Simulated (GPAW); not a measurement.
# PbI2 (P-3m1): changed settings of a GW run in GPAW

A base run on PbI2 (P-3m1), then changed inputs.

Program: GPAW 26.7.0. Level of theory: PBE and many-body steps on it, plane waves. Results are calculated unless marked as measured.

### Step 1. Starting point

It takes space group P-3m1 (No. 164, trigonal). Conventional cell: a = 4.555 Å, b = 4.555 Å, c = 6.977 Å, α = 90.00°, β = 90.00°, γ = 120.00°. Pb has 6 I at 3.21 Å nearest. I has 3 Pb at 3.21 Å nearest. Farther neighbours and most contacts between anions are not listed.

Coordinates:

```cif
data_structure
_symmetry_space_group_name_H-M 'P 1'
_symmetry_Int_Tables_number 1
_cell_length_a 4.5550
_cell_length_b 4.5550
_cell_length_c 6.9770
_cell_angle_alpha 90.000
_cell_angle_beta 90.000
_cell_angle_gamma 120.000
_cell_volume 125.36
loop_
_atom_site_label
_atom_site_type_symbol
_atom_site_fract_x
_atom_site_fract_y
_atom_site_fract_z
_atom_site_occupancy
Pb1 Pb 0.00000 0.00000 0.00000 1
I2 I 0.33333 0.66667 0.26500 1
I3 I 0.66667 0.33333 0.73500 1
```

The cell and positions come from the Crystallography Open Database and are kept as given unless a step says otherwise. Spin-orbit coupling is left out unless a step names it.

### Step 2. Base

This step: GPAW 26.7.0; G0W0 on PBE, plane waves, PAW.

G0W0 replaces the xc potential by the self-energy, built once from these orbitals. Only a window of levels is corrected, while the sums run over the empty bands that the input names.

Input file run.py:

```python
import json
import numpy as np
from gpaw.mpi import world
from gpaw.response.g0w0 import G0W0

gw = G0W0('full.gpw',
    filename='gw',
    kpts=[0, 2],
    bands=(12, 16),
    ecut=60,
    nbands=132,
    integrate_gamma='WS',
    ppa=True)
gw.calculate()
res = {mode: {k: v for k, v in r.items() if k != 'sigma_eskwn'}
       for mode, r in gw.all_results.items()}

if world.rank == 0:
    with open('result.json', 'w') as f:
        json.dump(res, f, default=lambda x: x.tolist())
```

Run with:

```sh
> mpirun -n 4 gpaw python run.py
```

Numbers of over 12 decimals in the logs are rounded to 6 here.

The program printed:

```text
Using integrator: PointIntegrator
FrequencyGridDescriptor(from 0.000+0.000j to 0.000+27.211j eV, 2 points)
Nonperiodic BCs:  [False False False]
Using integrator: PointIntegrator
FrequencyGridDescriptor(from 0.000+0.000j to 0.000+27.211j eV, 2 points)
Nonperiodic BCs:  [False False False]
  ___  _ _ _
 |   || | | |
 | | || | | |
 |__ ||_____|
 |___|

BZ k-points: Symmetries present (total): 12

  [... matrices ...]
36 k-points: 3 x 3 x 4 Monkhorst-Pack grid + [0.000000,0.000000,1/8]
10 k-points in the irreducible part of the Brillouin zone
       k-points in crystal coordinates                weights
   0:     0.00000000    0.00000000    0.00000000          1/36
   1:     0.00000000    0.00000000    0.25000000          2/36
   2:     0.00000000    0.00000000    0.50000000          1/36
   3:     0.33333333    0.00000000   -0.25000000          6/36
   4:     0.33333333    0.00000000    0.00000000          6/36
   5:     0.33333333    0.00000000    0.25000000          6/36
   6:     0.33333333    0.00000000    0.50000000          6/36
   7:     0.33333333    0.33333333    0.00000000          2/36
   8:     0.33333333    0.33333333    0.25000000          4/36
   9:     0.33333333    0.33333333    0.50000000          2/36

Distributing spins, k-points and bands (1 x 2 x 4) over 4 processes
Number of blocks: 1

Quasi particle states:
k-points (IBZ indices): [0, 2]
Band range: (12, 16)
  [... matrices ...]
Computational parameters:
Plane wave cut-off: 60 eV
Number of bands: 132
Coulomb cutoff: None
Broadening: 0.1 eV

fxc modes: GW
Kernel: RPA
Using Godby-Needs plasmon-pole approximation:
  Fitting energy: i*E0, E0 = 1.000 Hartree
Summing all q:

Calculating screened Coulomb potential
No Coulomb truncation
FrequencyGridDescriptor(from 0.000+0.000j to 0.000+27.211j eV, 2 points)
Removing empty qpoint cache files...

Calculating chi0 body with:
    Ground state adapter containing:
    Number of spins: 1
    Number of kpoints: 36
    Number of irreducible kpoints: 10
    Number of completely occupied states: 14
    Number of partially occupied states: 14
    Occupied states memory: 4.306640625 M / cpu

    Linear response parametrization:
    q_c: [0.0, 0.0, 0.0]
    Number of frequency points: 2
    Planewave cutoff: 60.0
    Number of bands: 132
    Number of planewaves: 135
    Broadening (eta): 1e-06
    comm.size: 4
    kncomm.size: 4
    blockcomm.size: 1

    Memory estimate of potentially large arrays:
        chi0_wGG: 0.556183 M / cpu
Integrating chi0 body.

Symmetries of q_c:
    Direct symmetries (Uq -> q): 12
    Indirect symmetries (TUq -> q): 0
In total 12 allowed symmetries.

  [... matrices ...]
10 groups of equivalent kpoints. 72.222222% reduction.

Integral kind: response function
Integrating chi0 head and wings.

Symmetries of q_c:
    Direct symmetries (Uq -> q): 12
    Indirect symmetries (TUq -> q): 0
In total 12 allowed symmetries.

  [... matrices ...]
10 groups of equivalent kpoints. 72.222222% reduction.

Integral kind: response function wings

Calculating chi0 body with:
    Ground state adapter containing:
    Number of spins: 1
    Number of kpoints: 36
    Number of irreducible kpoints: 10
    Number of completely occupied states: 14
    Number of partially occupied states: 14
    Occupied states memory: 4.306640625 M / cpu

[... the further q-points ...]

Results:
f:      Occupation numbers
eps:     KS-eigenvalues [eV]
vxc:     KS vxc [eV]
exx:     Exact exchange [eV]
sigma:   Self-energies [eV]
dsigma:  Self-energy derivatives
Z:       Renormalization factors
qp:      QP-energies [eV]

k-point 0 (0): (0.000, 0.000, 0.000)                GW
band       f     eps     vxc     exx   sigma  dsigma       Z      qp
                                                                   GW
  12   1.000   1.761 -14.513 -17.400   2.168  -0.268   0.789   1.194
  13   1.000   1.986 -14.620 -17.270   2.070  -0.268   0.788   1.529
  14   0.000   5.152 -11.101  -7.428  -3.122  -0.229   0.814   5.601
  15   0.000   6.051 -12.349  -8.498  -3.114  -0.236   0.809   6.647

k-point 1 (2): (0.000, 0.000, 0.500)                GW
band       f     eps     vxc     exx   sigma  dsigma       Z      qp
                                                                   GW
  12   1.000   1.938 -14.719 -17.517   2.117  -0.266   0.790   1.401
  13   1.000   2.718 -15.313 -17.194   1.501  -0.253   0.798   2.414
  14   0.000   4.914 -10.973  -7.319  -3.124  -0.225   0.817   5.347
  15   0.000   5.860 -12.015  -8.258  -3.073  -0.233   0.811   6.415
```

Wall time 49 s (4 MPI ranks of Arm Neoverse V1, shared host); peak memory 1.7 GiB.

Numbers from this step:

```yaml
g0w0_gap_on_the_points_computed: 2.933 eV
least_direct_g0w0_gap_on_the_computed_points: 2.933 eV
z_at_the_valence_top: 0.7983
z_at_the_conduction_bottom: 0.8167
starting_gap_on_the_mesh: 2.196 eV
k_of_the_valence_top: 0, 0, 0.5
k_of_the_conduction_bottom: 0, 0, 0.5
```

The gap on the mesh goes from 2.20 eV to 2.93 eV, a correction of +0.74 eV.

### Step 3. Treatment of q = 0

run.py, as its differences from that of step 2:

```diff
@@ -9,5 +9,5 @@
     bands=(12, 16),
-    ecut=60,
-    nbands=132,
-    integrate_gamma='WS',
+    ecut=80,
+    nbands=203,
+    integrate_gamma='reciprocal',
     ppa=True)
```

Run with:

```sh
> mpirun -n 4 gpaw python run.py
```

The program printed:

```text
Using integrator: PointIntegrator
FrequencyGridDescriptor(from 0.000+0.000j to 0.000+27.211j eV, 2 points)
Nonperiodic BCs:  [False False False]
Using integrator: PointIntegrator
FrequencyGridDescriptor(from 0.000+0.000j to 0.000+27.211j eV, 2 points)
Nonperiodic BCs:  [False False False]
  ___  _ _ _
 |   || | | |
 | | || | | |
 |__ ||_____|
 |___|

BZ k-points: Symmetries present (total): 12

  [... matrices ...]
36 k-points: 3 x 3 x 4 Monkhorst-Pack grid + [0.000000,0.000000,1/8]
10 k-points in the irreducible part of the Brillouin zone
       k-points in crystal coordinates                weights
   0:     0.00000000    0.00000000    0.00000000          1/36
   1:     0.00000000    0.00000000    0.25000000          2/36
   2:     0.00000000    0.00000000    0.50000000          1/36
[...]
8:     0.33333333    0.33333333    0.25000000          4/36
   9:     0.33333333    0.33333333    0.50000000          2/36

Distributing spins, k-points and bands (1 x 2 x 4) over 4 processes
Number of blocks: 1

Quasi particle states:
k-points (IBZ indices): [0, 2]
Band range: (12, 16)
  [... matrices ...]
Computational parameters:
Plane wave cut-off: 80 eV
Number of bands: 203
Coulomb cutoff: None
Broadening: 0.1 eV

fxc modes: GW
Kernel: RPA
Using Godby-Needs plasmon-pole approximation:
  Fitting energy: i*E0, E0 = 1.000 Hartree
Summing all q:

Calculating screened Coulomb potential
No Coulomb truncation
FrequencyGridDescriptor(from 0.000+0.000j to 0.000+27.211j eV, 2 points)
Removing empty qpoint cache files...

Calculating chi0 body with:
    Ground state adapter containing:
    Number of spins: 1
    Number of kpoints: 36
    Number of irreducible kpoints: 10
    Number of completely occupied states: 14
    Number of partially occupied states: 14
[...]
q_c: [0.0, 0.0, 0.0]
    Number of frequency points: 2
    Planewave cutoff: 80.0
    Number of bands: 203
    Number of planewaves: 197
    Broadening (eta): 1e-06
    comm.size: 4
    kncomm.size: 4
    blockcomm.size: 1

    Memory estimate of potentially large arrays:
        chi0_wGG: 1.184357 M / cpu
Integrating chi0 body.

Symmetries of q_c:
    Direct symmetries (Uq -> q): 12
    Indirect symmetries (TUq -> q): 0
In total 12 allowed symmetries.

  [... matrices ...]
10 groups of equivalent kpoints. 72.222222% reduction.

Integral kind: response function
Integrating chi0 head and wings.

Symmetries of q_c:
    Direct symmetries (Uq -> q): 12
    Indirect symmetries (TUq -> q): 0
In total 12 allowed symmetries.

  [... matrices ...]
10 groups of equivalent kpoints. 72.222222% reduction.

Integral kind: response function wings

Calculating chi0 body with:
    Ground state adapter containing:
    Number of spins: 1
    Number of kpoints: 36
    Number of irreducible kpoints: 10
    Number of completely occupied states: 14
    Number of partially occupied states: 14
    Occupied states memory: 4.306640625 M / cpu

[... the further q-points ...]

Results:
f:      Occupation numbers
eps:     KS-eigenvalues [eV]
vxc:     KS vxc [eV]
exx:     Exact exchange [eV]
sigma:   Self-energies [eV]
dsigma:  Self-energy derivatives
Z:       Renormalization factors
qp:      QP-energies [eV]

k-point 0 (0): (0.000, 0.000, 0.000)                GW
band       f     eps     vxc     exx   sigma  dsigma       Z      qp
                                                                   GW
  12   1.000   1.761 -14.513 -17.400   1.958  -0.269   0.788   1.029
  13   1.000   1.986 -14.620 -17.270   1.841  -0.270   0.787   1.349
  14   0.000   5.152 -11.101  -7.428  -3.223  -0.229   0.814   5.518
[...]
k-point 1 (2): (0.000, 0.000, 0.500)                GW
band       f     eps     vxc     exx   sigma  dsigma       Z      qp
                                                                   GW
[...]
14   0.000   4.914 -10.973  -7.319  -3.225  -0.225   0.816   5.264
  15   0.000   5.860 -12.015  -8.258  -3.210  -0.233   0.811   6.304
```

It took 81 s on 4 MPI ranks; peak memory 1.8 GiB.

This step gave:

```
G0W0 gap on the points computed              : 3.033 eV
least direct G0W0 gap on the computed points : 3.033 eV
Z at the valence top                         : 0.7974
Z at the conduction bottom                   : 0.8164
starting gap on the mesh                     : 2.196 eV
k of the valence top                         : 0, 0, 0.5
k of the conduction bottom                   : 0, 0, 0.5
```

Against G0W0 in GPAW (3×3×4 mesh, 132 bands, screening to 60 eV, Godby-Needs plasmon pole), the gap moves by +0.101 eV.

### Step 4. More bands than the file holds

run.py, as its differences from that of step 3:

```diff
@@ -10,4 +10,4 @@
     ecut=80,
-    nbands=203,
-    integrate_gamma='reciprocal',
+    nbands=2445,
+    integrate_gamma='WS',
     ppa=True)
```

Run with:

```sh
> mpirun -n 4 gpaw python run.py
```

The program printed:

```text
Using integrator: PointIntegrator
FrequencyGridDescriptor(from 0.000+0.000j to 0.000+27.211j eV, 2 points)
Nonperiodic BCs:  [False False False]
Using integrator: PointIntegrator
FrequencyGridDescriptor(from 0.000+0.000j to 0.000+27.211j eV, 2 points)
Nonperiodic BCs:  [False False False]
  ___  _ _ _
 |   || | | |
 | | || | | |
 |__ ||_____|
 |___|

BZ k-points: Symmetries present (total): 12

  [... matrices ...]
36 k-points: 3 x 3 x 4 Monkhorst-Pack grid + [0.000000,0.000000,1/8]
10 k-points in the irreducible part of the Brillouin zone
       k-points in crystal coordinates                weights
   0:     0.00000000    0.00000000    0.00000000          1/36
   1:     0.00000000    0.00000000    0.25000000          2/36
   2:     0.00000000    0.00000000    0.50000000          1/36
[...]
8:     0.33333333    0.33333333    0.25000000          4/36
   9:     0.33333333    0.33333333    0.50000000          2/36

Distributing spins, k-points and bands (1 x 2 x 4) over 4 processes
Number of blocks: 1

Quasi particle states:
k-points (IBZ indices): [0, 2]
Band range: (12, 16)
  [... matrices ...]
Computational parameters:
Plane wave cut-off: 80 eV
Number of bands: 2445
Coulomb cutoff: None
Broadening: 0.1 eV

fxc modes: GW
Kernel: RPA
Using Godby-Needs plasmon-pole approximation:
  Fitting energy: i*E0, E0 = 1.000 Hartree
Summing all q:

Calculating screened Coulomb potential
No Coulomb truncation
FrequencyGridDescriptor(from 0.000+0.000j to 0.000+27.211j eV, 2 points)
Removing empty qpoint cache files...

Calculating chi0 body with:
    Ground state adapter containing:
    Number of spins: 1
    Number of kpoints: 36
    Number of irreducible kpoints: 10
    Number of completely occupied states: 14
    Number of partially occupied states: 14
    Occupied states memory: 4.306640625 M / cpu

    Linear response parametrization:
    q_c: [0.0, 0.0, 0.0]
    Number of frequency points: 2
    Planewave cutoff: 80.0
    Number of bands: 2445
    Number of planewaves: 197
    Broadening (eta): 1e-06
    comm.size: 4
    kncomm.size: 4
    blockcomm.size: 1

    Memory estimate of potentially large arrays:
        chi0_wGG: 1.184357 M / cpu
Integrating chi0 body.

Symmetries of q_c:
    Direct symmetries (Uq -> q): 12
    Indirect symmetries (TUq -> q): 0
In total 12 allowed symmetries.

  [... matrices ...]
10 groups of equivalent kpoints. 72.222222% reduction.

Integral kind: response function

--- the script ended with ---
AssertionError: Increase GS-nbands or decrease chi0-nbands!
```

The job ended after 13 s (4 MPI ranks; peak memory 1 GiB).

The run stopped with an error after 13 s.

The program's words: AssertionError: Increase GS-nbands or decrease chi0-nbands!

The fault put into this input: more bands than the file holds.

### Step 5. Side by side

Times are wall times on 4 MPI ranks of Arm Neoverse V1, shared host, good to a factor of about two.

```csv
run,mesh,bands,screening cutoff (eV),DFT gap (eV),gap on the mesh (eV),direct (eV),time
base,3×3×4,132,60,2.196,2.933,2.933,49 s
treatment of q = 0,3×3×4,203,80,2.196,3.033,3.033,81 s
```

### Step 6. What came out

```yaml
base: 2.933 eV
treatment_of_q_0: 3.033 eV
known_limits: not at the basis limit; no spin-orbit coupling; coarse k mesh
```

Treatment of q = 0: +0.101 eV against base (keys changed: ecut_chi, nbands and integrate_gamma; the shift is their joint effect). Bands and cutoff are finite, so the gap is not at the basis limit. The miss can reach some tenths of an eV and take either sign; the mesh is an error of its own. These stock PAW sets were not made for GW; the filled d or f shell of I lies in the frozen core, which bears on start and correction. In the G0W0 runs levels were corrected at 2 k points alone, so a gap called «on the mesh» is the least over those, and an edge elsewhere would be missed. The 3×3×4 mesh is coarse for this cell, which bears on the long-range parts of exchange and screening. Where an edge is built on 6p states of lead, bismuth or thallium, scalar-relativistic gaps usually stand too wide, by a few tenths to over one eV. The many-body steps are scalar-relativistic: spin-orbit coupling is not in them.

[Paths, hosts, dates, memory and timing lines, banners, echoed tables and standing remarks are left out of the program output.]

[Logs are printed without paths, hosts, clocks, repeated set-up lines and the standing remarks that a program may print on its own settings, such as how far it seeks lower states.]

[Runs of the session that timed out or met a known fault of the program may be left out.]

[Hosts, paths, dates, database ids (printed as entryN), source tags and the programs' standing remarks are cut or masked in the printed files.]
